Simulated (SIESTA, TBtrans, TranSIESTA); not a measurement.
# H2 in line between two Pt chains (relaxed at zero bias, lead layers held): electron transport

The experiment to be met: platinum break junctions in hydrogen at 4.2 K show a sharp histogram peak just below 1 G0, assigned to one H2 molecule in the contact (Measurement of the conductance of a hydrogen molecule (2002), arXiv cond-mat/0208407). How does H2 in line between two Pt chains (relaxed at zero bias, lead layers held) carry current as the voltage rises? The current runs along the third cell vector; the first and last atoms are layers of the leads.

Method: PBE, numerical atomic orbitals (DZP), PseudoDojo norm-conserving files converted to PSML; Green functions with half-infinite leads, in the first sound run; inputs show where later runs differ, in SIESTA 5.4.2, TranSIESTA 5.4.2 and TBtrans 5.4.2.

### 1. Set-up

The cell holds 14 atoms: 12 Pt and 2 H. Its edges and angles: a = 9.000 Å, b = 9.000 Å, c = 30.156 Å, α = 90.0°, β = 90.0°, γ = 90.0°. Regions: left electrode layer, 4 atoms (4 Pt); scattering region, 6 atoms (4 Pt and 2 H); right electrode layer, 4 atoms (4 Pt). Vacuum lies along a and b. The structure's axis is c.

Structure file:

```cif
data_structure
_symmetry_space_group_name_H-M 'P 1'
_symmetry_Int_Tables_number 1
_cell_length_a 9.0000
_cell_length_b 9.0000
_cell_length_c 30.1556
_cell_angle_alpha 90.000
_cell_angle_beta 90.000
_cell_angle_gamma 90.000
_cell_volume 2442.60
loop_
_atom_site_label
_atom_site_type_symbol
_atom_site_fract_x
_atom_site_fract_y
_atom_site_fract_z
_atom_site_occupancy
Pt1 Pt 0.50000 0.50000 0.03979 1
Pt2 Pt 0.50000 0.50000 0.11938 1
Pt3 Pt 0.50000 0.50000 0.19897 1
Pt4 Pt 0.50000 0.50000 0.27856 1
Pt5 Pt 0.50000 0.50000 0.35814 1
Pt6 Pt 0.50000 0.50000 0.43773 1
H7 H 0.50000 0.50000 0.48591 1
H8 H 0.50000 0.50000 0.51409 1
Pt9 Pt 0.50000 0.50000 0.56227 1
Pt10 Pt 0.50000 0.50000 0.64186 1
Pt11 Pt 0.50000 0.50000 0.72144 1
Pt12 Pt 0.50000 0.50000 0.80103 1
Pt13 Pt 0.50000 0.50000 0.88062 1
Pt14 Pt 0.50000 0.50000 0.96021 1
```

### 2. Relaxing the channel

Contact distances set the coupling to the leads, so they are relaxed before any transport step; the lead layers are held so that they stay copies of the electrode cell.

The input, RELAX.fdf:

```
SystemLabel RELAX
NumberOfAtoms 14
NumberOfSpecies 2
%block ChemicalSpeciesLabel
  1 78 Pt
  2 1 H
%endblock ChemicalSpeciesLabel
LatticeConstant 1.0 Ang
%block LatticeVectors
  9.000000 0.000000 0.000000
  0.000000 9.000000 0.000000
  0.000000 0.000000 30.155600
%endblock LatticeVectors
AtomicCoordinatesFormat Ang
%block AtomicCoordinatesAndAtomicSpecies
  4.500000 4.500000 1.200000 1
  4.500000 4.500000 3.600000 1
  4.500000 4.500000 6.000000 1
  4.500000 4.500000 8.400000 1
  4.500000 4.500000 10.800000 1
  4.500000 4.500000 13.200000 1
  4.500000 4.500000 14.652800 2
  4.500000 4.500000 15.502800 2
  4.500000 4.500000 16.955600 1
  4.500000 4.500000 19.355600 1
  4.500000 4.500000 21.755600 1
  4.500000 4.500000 24.155600 1
  4.500000 4.500000 26.555600 1
  4.500000 4.500000 28.955600 1
%endblock AtomicCoordinatesAndAtomicSpecies
XC.Functional GGA
XC.Authors PBE
PAO.BasisSize DZP
PAO.EnergyShift 0.01 Ry
PAO.SplitNorm 0.15
Mesh.Cutoff 300 Ry
ElectronicTemperature 800 K
Spin non-polarized
MaxSCFIterations 100
SCF.MustConverge false
SCF.DM.Tolerance 0.0002
SCF.H.Tolerance 0.002 eV
SCF.Mixer.Method Pulay
SCF.Mixer.Weight 0.1
SCF.Mixer.History 10
WriteMullikenPop 1
%block kgrid.MonkhorstPack
  1 0 0 0.0
  0 1 0 0.0
  0 0 3 0.0
%endblock kgrid.MonkhorstPack
MD.TypeOfRun Broyden
MD.Steps 40
MD.MaxForceTol 0.05 eV/Ang
MD.MaxDispl 0.15 Ang
Geometry.Must.Converge false
WriteForces true
WriteMDXmol true
%block Geometry.Constraints
  atom [1 -- 4]
  atom [11 -- 14]
%endblock Geometry.Constraints
```

The run is started by

```sh
$ OMP_NUM_THREADS=1 mpirun -n 4 siesta RELAX.fdf > relax.out
```

What it wrote:

```text
[set-up: chosen lines alone; mixer, timer, moment and ruler lines and repeats of a warning are left out throughout]
                           *  WELCOME TO SIESTA  *
reinit: Reading from file RELAX.fdf
reinit: System Label: RELAX
Semicore shell(s) with  8 electrons included in the valence for Pt
%block PAO.Basis                 # Define Basis set
# WARNING: This information might be incomplete!
Pt                    5                    # Species label, number of l-shells
 n=5   0   1                         # n, l, Nzeta
   2.496
   1.000
 n=6   0   2                         # n, l, Nzeta
   6.393      4.658
   1.000      1.000
 n=5   1   1                         # n, l, Nzeta
   2.949
   1.000
 n=6   1   1                         # n, l, Nzeta
   6.393
   1.000
 n=5   2   2                         # n, l, Nzeta
   4.859      3.270
   1.000      1.000
H                     1                    # Species label, number of l-shells
 n=1   0   2 P   1                   # n, l, Nzeta, Polarization, NzetaPol
   5.233      3.529
   1.000      1.000
%endblock PAO.Basis
siesta: System type = chain
initatomlists: Number of atoms, orbitals, and projectors:     14   238   394
redata: Spin configuration                          = none
redata: Mesh Cutoff                                 =   300.0000 Ry
redata: Max. number of SCF Iter                     =      100
Total number of electrons:   218.000000
siesta: k-grid: Number of k-points = 2
  [ 1 -- 4 ]
  [ 11 -- 14 ]
                        Begin Broyden opt. move =      0
Attempting to read DM from file... Failed...
InitMesh: MESH = 96 x 96 x 320 = 2949120
InitMesh: Mesh cutoff (required, used) =   300.000   311.219 Ry
[...]
iscf     Eharris(eV)        E_KS(eV)     FreeEng(eV)     dDmax    Ef(eV) dHmax(eV)
   scf:    1   -42365.942859   -42539.388013   -42539.772339  2.007373 -1.645608 26.826685
   scf:    2   -41208.474170   -42166.130177   -42166.473068  2.358216 -2.063743100.104251
   scf:    3   -42399.202157   -42573.032495   -42573.334701  2.079579 -2.703229 22.756834
   scf:    4   -42587.845068   -42603.082273   -42603.429044  1.035856 -4.599706 10.920816
   scf:    5   -42608.449182   -42613.744147   -42614.128927  0.367135 -4.991426  3.948538
   scf:    6   -42614.764969   -42614.602950   -42614.977567  0.075972 -5.061496  1.546907
   scf:    7   -42611.474079   -42613.811536   -42614.247514  0.073194 -5.111342  3.646221
   scf:    8   -42614.592366   -42614.232325   -42614.668325  0.014490 -5.103988  2.720110
   scf:    9   -42614.256056   -42614.721793   -42615.172841  0.059463 -5.076652  1.068063
   scf:   10   -42614.513498   -42614.631530   -42615.094329  0.017206 -5.072242  1.501637
   scf:   11   -42614.171422   -42614.648633   -42615.143655  0.042420 -5.086625  1.204386
   scf:   12   -42614.789043   -42614.735901   -42615.229952  0.009953 -5.083281  0.531865
[... 71 or more further cycles, with the geometry moves between them ...]
   scf:   12   -42615.566469   -42615.566524   -42616.026542  0.000073 -5.048120  0.001768
SCF Convergence by DM+H criterion
max |DM_out - DM_in|         :     0.0000725682
max |H_out - H_in|      (eV) :     0.0017683879
SCF cycle converged after 12 iterations
[...]
siesta: E_KS(eV) =           -42615.5665
[...]
Max    0.142203    constrained
[...]
Begin Broyden opt. move =      5
[...]
InitMesh: MESH = 96 x 96 x 320 = 2949120
InitMesh: Mesh cutoff (required, used) =   300.000   311.219 Ry
[...]
iscf     Eharris(eV)        E_KS(eV)     FreeEng(eV)     dDmax    Ef(eV) dHmax(eV)
   scf:    1   -42615.478214   -42615.530159   -42615.986784  0.011762 -5.045369  0.668299
   scf:    2   -41990.259800   -42408.066018   -42408.575996  0.537409 -4.854716 58.172645
   scf:    3   -42618.411347   -42615.561064   -42616.016682  0.535741 -5.048295  0.334537
   scf:    4   -42615.565909   -42615.568287   -42616.026838  0.008082 -5.046904  0.070497
   scf:    5   -42615.566651   -42615.568242   -42616.026299  0.003017 -5.046899  0.116855
   scf:    6   -42615.568817   -42615.569007   -42616.027073  0.001987 -5.046897  0.043791
   scf:    7   -42615.568392   -42615.568753   -42616.027129  0.000980 -5.046836  0.023313
   scf:    8   -42615.568580   -42615.568686   -42616.027158  0.000456 -5.046823  0.014641
   scf:    9   -42615.568621   -42615.568660   -42616.027177  0.000269 -5.046871  0.004114
   scf:   10   -42615.568529   -42615.568595   -42616.027178  0.000092 -5.046875  0.002567
   scf:   11   -42615.568514   -42615.568555   -42616.027179  0.000039 -5.046875  0.001912
SCF Convergence by DM+H criterion
max |DM_out - DM_in|         :     0.0000393797
max |H_out - H_in|      (eV) :     0.0019123442
SCF cycle converged after 11 iterations
[...]
siesta: E_KS(eV) =           -42615.5686
[...]
Max    0.030859    constrained
[...]
outcoor: Relaxed atomic coordinates (Ang):
[...]
siesta: Final energy (eV):
siesta:  Band Struct. =   -7376.927195
siesta:       Kinetic =   12260.137965
siesta:       Hartree =   31191.894746
siesta:         Edftu =       0.000000
siesta:       Eso     =       0.000000
siesta:    Ext. field =       0.000000
siesta:         Exch. =   -7304.753535
siesta:         Corr. =    -455.441920
siesta:     Bulk bias =       0.000000
siesta:   Exch.-corr. =   -7760.195456
siesta:  Ion-electron =  -76461.490033
siesta:       Ion-ion =   -1845.915777
siesta:       Ekinion =       0.000000
siesta: D3 dispersion =       0.000000
siesta:         Total =  -42615.568555
siesta:         Fermi =      -5.046875
siesta: Atomic forces (eV/Ang):
siesta:      1    0.000000    0.000000   -0.018542
siesta:      2   -0.000000   -0.000000    0.103051
siesta:      3    0.000000    0.000000    0.295631
siesta:      4    0.000000    0.000000   -2.129262
siesta:      5   -0.000000   -0.000000    0.004600
siesta:      6    0.000000    0.000000    0.004185
siesta:      7    0.000000    0.000000    0.030753
siesta:      8    0.000000   -0.000000   -0.030859
siesta:      9   -0.000000   -0.000000   -0.004588
siesta:     10    0.000000    0.000000   -0.003770
siesta:     11   -0.000000    0.000000    2.128923
siesta:     12   -0.000000   -0.000000   -0.295696
siesta:     13   -0.000000    0.000000   -0.103046
siesta:     14    0.000000   -0.000000    0.018622
siesta: ----------------------------------------
siesta:    Tot   -0.000000    0.000000    0.000003
[...]
WARNING: BASIS_ENTHALPY and BASIS_HARRIS_ENTHALPY files are deprecated. They will be removed in future releases.
[...]
Mulliken Atomic Populations:
Atom #   charge [q] valence [e]  Species
     1    -0.001592   18.001592  Pt
     2    -0.003530   18.003530  Pt
     3     0.010763   17.989237  Pt
     4    -0.003629   18.003629  Pt
     5    -0.000366   18.000366  Pt
     6     0.163269   17.836731  Pt
     7    -0.164900    1.164900  H
     8    -0.164900    1.164900  H
     9     0.163248   17.836752  Pt
    10    -0.000362   18.000362  Pt
    11    -0.003618   18.003618  Pt
    12     0.010759   17.989241  Pt
    13    -0.003543   18.003543  Pt
    14    -0.001599   18.001599  Pt
--------------------
 Total    -0.000000
[...]
Job completed
Job completed
```

Run time: 59 s. Hardware: 4 MPI ranks of Arm Neoverse V2, shared host; peak memory 1 GiB.

Step by step:

```tsv
step	energy less that of the first step (eV)
1	0.0000
2	-0.4650
3	-0.6267
4	-0.8032
5	-0.8104
```

The atoms that moved most (Å):

```tsv
atom	dx	dy	dz	length
Pt9	0.000	0.000	0.186	0.186
Pt6	0.000	0.000	-0.186	0.186
Pt5	0.000	0.000	-0.107	0.107
Pt10	0.000	0.000	0.107	0.107
H8	0.000	0.000	0.022	0.022
H7	0.000	0.000	-0.022	0.022
```

The relaxed structure:

```xyz
14
Lattice="9.0000 0.0000 0.0000 0.0000 9.0000 0.0000 0.0000 0.0000 30.1556" Properties=species:S:1:pos:R:3
Pt    4.5000    4.5000    1.2000
Pt    4.5000    4.5000    3.6000
Pt    4.5000    4.5000    6.0000
Pt    4.5000    4.5000    8.4000
Pt    4.5000    4.5000   10.6933
Pt    4.5000    4.5000   13.0143
H     4.5000    4.5000   14.6311
H     4.5000    4.5000   15.5245
Pt    4.5000    4.5000   17.1413
Pt    4.5000    4.5000   19.4623
Pt    4.5000    4.5000   21.7556
Pt    4.5000    4.5000   24.1556
Pt    4.5000    4.5000   26.5556
Pt    4.5000    4.5000   28.9556
```

This step gave:

* free energy: -42616.0272 eV
* Fermi energy: -5.047 eV
* orbitals: 238
* largest force component on a free atom: 0.03086 eV/Å
* geometry steps: 6

The path lists 5 of the run's 6 geometries; the energy of the last one is missing from the table. From the first geometry to the last the energy changes by -0.812 eV.

### 3. One principal layer of the lead

This step: PBE, numerical atomic orbitals (DZP), PseudoDojo norm-conserving files converted to PSML; periodic bulk run (SIESTA 5.4.2).

System of this step: principal layer of the lead. The cell holds 4 atoms: 4 Pt. Cell: a = 9.000 Å, b = 9.000 Å, c = 9.600 Å, α = 90.0°, β = 90.0°, γ = 90.0°. Vacuum lies along a and b. The structure's axis is c.

First the electrode alone: a periodic run of one principal layer, saved for the self-energies. Its Fermi level is the reference for all that follows.

The input, ELEC.fdf:

```
SystemLabel ELEC
NumberOfAtoms 4
NumberOfSpecies 2
%block ChemicalSpeciesLabel
  1 78 Pt
  2 1 H
%endblock ChemicalSpeciesLabel
LatticeConstant 1.0 Ang
%block LatticeVectors
  9.000000 0.000000 0.000000
  0.000000 9.000000 0.000000
  0.000000 0.000000 9.600000
%endblock LatticeVectors
AtomicCoordinatesFormat Ang
%block AtomicCoordinatesAndAtomicSpecies
  4.500000 4.500000 1.200000 1
  4.500000 4.500000 3.600000 1
  4.500000 4.500000 6.000000 1
  4.500000 4.500000 8.400000 1
%endblock AtomicCoordinatesAndAtomicSpecies
XC.Functional GGA
XC.Authors PBE
PAO.BasisSize DZP
PAO.EnergyShift 0.01 Ry
PAO.SplitNorm 0.15
Mesh.Cutoff 300 Ry
ElectronicTemperature 300 K
Spin non-polarized
MaxSCFIterations 200
SCF.MustConverge true
SCF.DM.Tolerance 0.0001
SCF.H.Tolerance 0.001 eV
SCF.Mixer.Method Pulay
SCF.Mixer.Weight 0.1
SCF.Mixer.History 10
WriteMullikenPop 1
%block kgrid.MonkhorstPack
  1 0 0 0.0
  0 1 0 0.0
  0 0 32 0.0
%endblock kgrid.MonkhorstPack
Diag.ParallelOverK true
TS.HS.Save true
TS.DE.Save true
```

The run is started by

```sh
$ OMP_NUM_THREADS=1 mpirun -n 4 siesta ELEC.fdf > main.lead.out
```

What it wrote:

```text
[set-up: chosen lines alone; mixer, timer, moment and ruler lines and repeats of a warning are left out throughout]
                           *  WELCOME TO SIESTA  *
reinit: Reading from file ELEC.fdf
reinit: System Label: ELEC
Semicore shell(s) with  8 electrons included in the valence for Pt
%block PAO.Basis                 # Define Basis set
# WARNING: This information might be incomplete!
Pt                    5                    # Species label, number of l-shells
 n=5   0   1                         # n, l, Nzeta
   2.496
   1.000
 n=6   0   2                         # n, l, Nzeta
   6.393      4.658
   1.000      1.000
 n=5   1   1                         # n, l, Nzeta
   2.949
   1.000
 n=6   1   1                         # n, l, Nzeta
   6.393
   1.000
 n=5   2   2                         # n, l, Nzeta
   4.859      3.270
   1.000      1.000
H                     1                    # Species label, number of l-shells
 n=1   0   2 P   1                   # n, l, Nzeta, Polarization, NzetaPol
   5.233      3.529
   1.000      1.000
%endblock PAO.Basis
siesta: System type = chain
initatomlists: Number of atoms, orbitals, and projectors:      4    76   128
redata: Spin configuration                          = none
redata: Mesh Cutoff                                 =   300.0000 Ry
redata: Max. number of SCF Iter                     =      200
Total number of electrons:    72.000000
siesta: k-grid: Number of k-points = 17
Attempting to read DM from file... Failed...
InitMesh: MESH = 96 x 96 x 108 = 995328
InitMesh: Mesh cutoff (required, used) =   300.000   314.456 Ry
[...]
iscf     Eharris(eV)        E_KS(eV)     FreeEng(eV)     dDmax    Ef(eV) dHmax(eV)
   scf:    1   -14132.247967   -14176.090556   -14176.102929  1.696860 -1.582071 17.333676
   scf:    2   -14193.560451   -14185.300977   -14185.312888  0.422734 -2.484288 12.521782
   scf:    3   -14199.364283   -14195.280868   -14195.293602  0.929639 -5.031446  0.633739
   scf:    4   -14194.998696   -14195.196903   -14195.210641  0.116628 -5.409321  1.305897
   scf:    5   -14195.354836   -14195.307029   -14195.320010  0.074716 -5.147998  0.053929
   scf:    6   -14195.301653   -14195.304766   -14195.317679  0.009261 -5.177463  0.193471
   scf:    7   -14195.307313   -14195.307150   -14195.320187  0.016472 -5.125247  0.034407
   scf:    8   -14195.307246   -14195.307204   -14195.320242  0.001101 -5.128727  0.017205
   scf:    9   -14195.307236   -14195.307225   -14195.320260  0.001209 -5.132864  0.000249
mix: Pulay -- inversion failed, > SVD [rank/size] 4 / 8
   scf:   10   -14195.307225   -14195.307225   -14195.320260  0.000015 -5.132910  0.000027
SCF Convergence by DM+H criterion
max |DM_out - DM_in|         :     0.0000151713
max |H_out - H_in|      (eV) :     0.0000274019
SCF cycle converged after 10 iterations
[...]
siesta: E_KS(eV) =           -14195.3072
[...]
Max    0.000000    constrained
[...]
siesta: Final energy (eV):
siesta:  Band Struct. =   -2453.604425
siesta:       Kinetic =    4072.750026
siesta:       Hartree =   10333.466822
siesta:         Edftu =       0.000000
siesta:       Eso     =       0.000000
siesta:    Ext. field =       0.000000
siesta:         Exch. =   -2427.946401
siesta:         Corr. =    -151.180755
siesta:     Bulk bias =       0.000000
siesta:   Exch.-corr. =   -2579.127156
siesta:  Ion-electron =  -25349.972848
siesta:       Ion-ion =    -672.424069
siesta:       Ekinion =       0.000000
siesta: D3 dispersion =       0.000000
siesta:         Total =  -14195.307225
siesta:         Fermi =      -5.132910
[...]
WARNING: BASIS_ENTHALPY and BASIS_HARRIS_ENTHALPY files are deprecated. They will be removed in future releases.
[...]
Mulliken Atomic Populations:
Atom #   charge [q] valence [e]  Species
     1     0.000000   18.000000  Pt
     2     0.000000   18.000000  Pt
     3    -0.000000   18.000000  Pt
     4    -0.000000   18.000000  Pt
--------------------
 Total     0.000000
[...]
Job completed
Job completed
```

The job ended after 3.3 s (4 MPI ranks; peak memory 0.71 GiB).

Numbers from this step:

- free energy: -14195.3203 eV
- Fermi energy: -5.133 eV
- orbitals: 76
- largest coupling past the next principal layer: 0 eV

SIESTA lists orbital radii in bohr. The longest on the lead's atoms, 6.39 bohr, is 3.38 Å, so two such orbitals overlap up to 6.77 Å; the nearest atoms of layers two apart are 12.00 Å apart. The projectors of the pseudopotentials let the Hamiltonian reach a little farther than the overlap.

A principal layer may touch only the next one. The stored Hamiltonian has no element past the next layer.

(Continued in part 2 of 5.)

[Logs are printed without paths, hosts, clocks, repeated set-up lines and the standing remarks that a program may print on its own settings, such as how far it seeks lower states.]

[Hosts, paths, dates, database ids (printed as entryN), source tags and the programs' standing remarks are cut or masked in the printed files.]

[The hand estimate by Mott's formula is printed only where it lies within 25 % of the full integral.]
